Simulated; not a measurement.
# Calculated records

```
! title: Magnetic state of Eu4Bi2O from several starts
! method: PBEsol with U = 7.8 eV on Eu f; plane-wave spin-polarised DFT, collinear, default PAW files, self-consistent single point (and 2 further levels or steps)
! program: unnamed code
! settings of one run: cutoff 420 eV, 12×12×12 k-mesh, Fermi-Dirac occupations, smearing width 0.05 eV, search for lower states off, start orbitals atoms, PAW set soft 2
! cost: 5 runs, 13 min in all on 4 threads of Intel Xeon 6975P-C (Granite Rapids), shared host (the runs of this entry)
! notes: In doubt: couplings from runs with rigid moments are approximate, which bears on exchange couplings and what follows from them. The run is spin-polarised, with a total moment of 28.00 μB a cell. The program’s warnings: filled band counts differ across k points. Functional: PBEsol with U = 7.8 eV on Eu f. The cell is a computed entry of a database, at its computed volume; whether it is the phase that this substance takes at low temperature was not checked, so the results belong to this structure alone. The program’s own search for lower states was off in the run that this rests on. The 4f shell is half filled, so it carries no orbital moment to first order. A coupling run on the lowest state with moments reads a negative rotation (-12 meV a cell at q = (0.00, -0.50, 0.00) of its cell, a point of a coarse mesh), so another order, collinear or not, may lie lower; [rest of the remark cut]
! lowest state found: ferromagnetic (initial ferro ++++)
! largest site moment in that state: 6.87 μB
! net moment a cell in that state: 28 μB
! next state: antiferromagnetic, 1.47 meV a magnetic atom higher
CELL_PARAMETERS angstrom
-2.46710 2.46710 8.57168
2.46710 -2.46710 8.57168
2.46710 2.46710 -8.57168
ATOMIC_POSITIONS crystal
Eu 0.00000 0.50000 0.50000
Eu 0.50000 0.00000 0.50000
Eu 0.83585 0.83585 0.00000
Eu 0.16415 0.16415 0.00000
Bi 0.63974 0.63974 0.00000
Bi 0.36026 0.36026 0.00000
O 0.00000 0.00000 0.00000
```

[Logs and program files are shortened in this print: banners, set-up blocks, solver, clock and traceback lines can be left out without a mark of their own.]

[Logs are printed without paths, hosts, clocks, repeated set-up lines and the standing remarks that a program may print on its own settings, such as how far it seeks lower states.]

[Hosts, paths, dates, database ids (printed as entryN), source tags and the programs' standing remarks are cut or masked in the printed files.]

[Where a cell is said to come from a database of computed structures, the database is the Materials Project.]
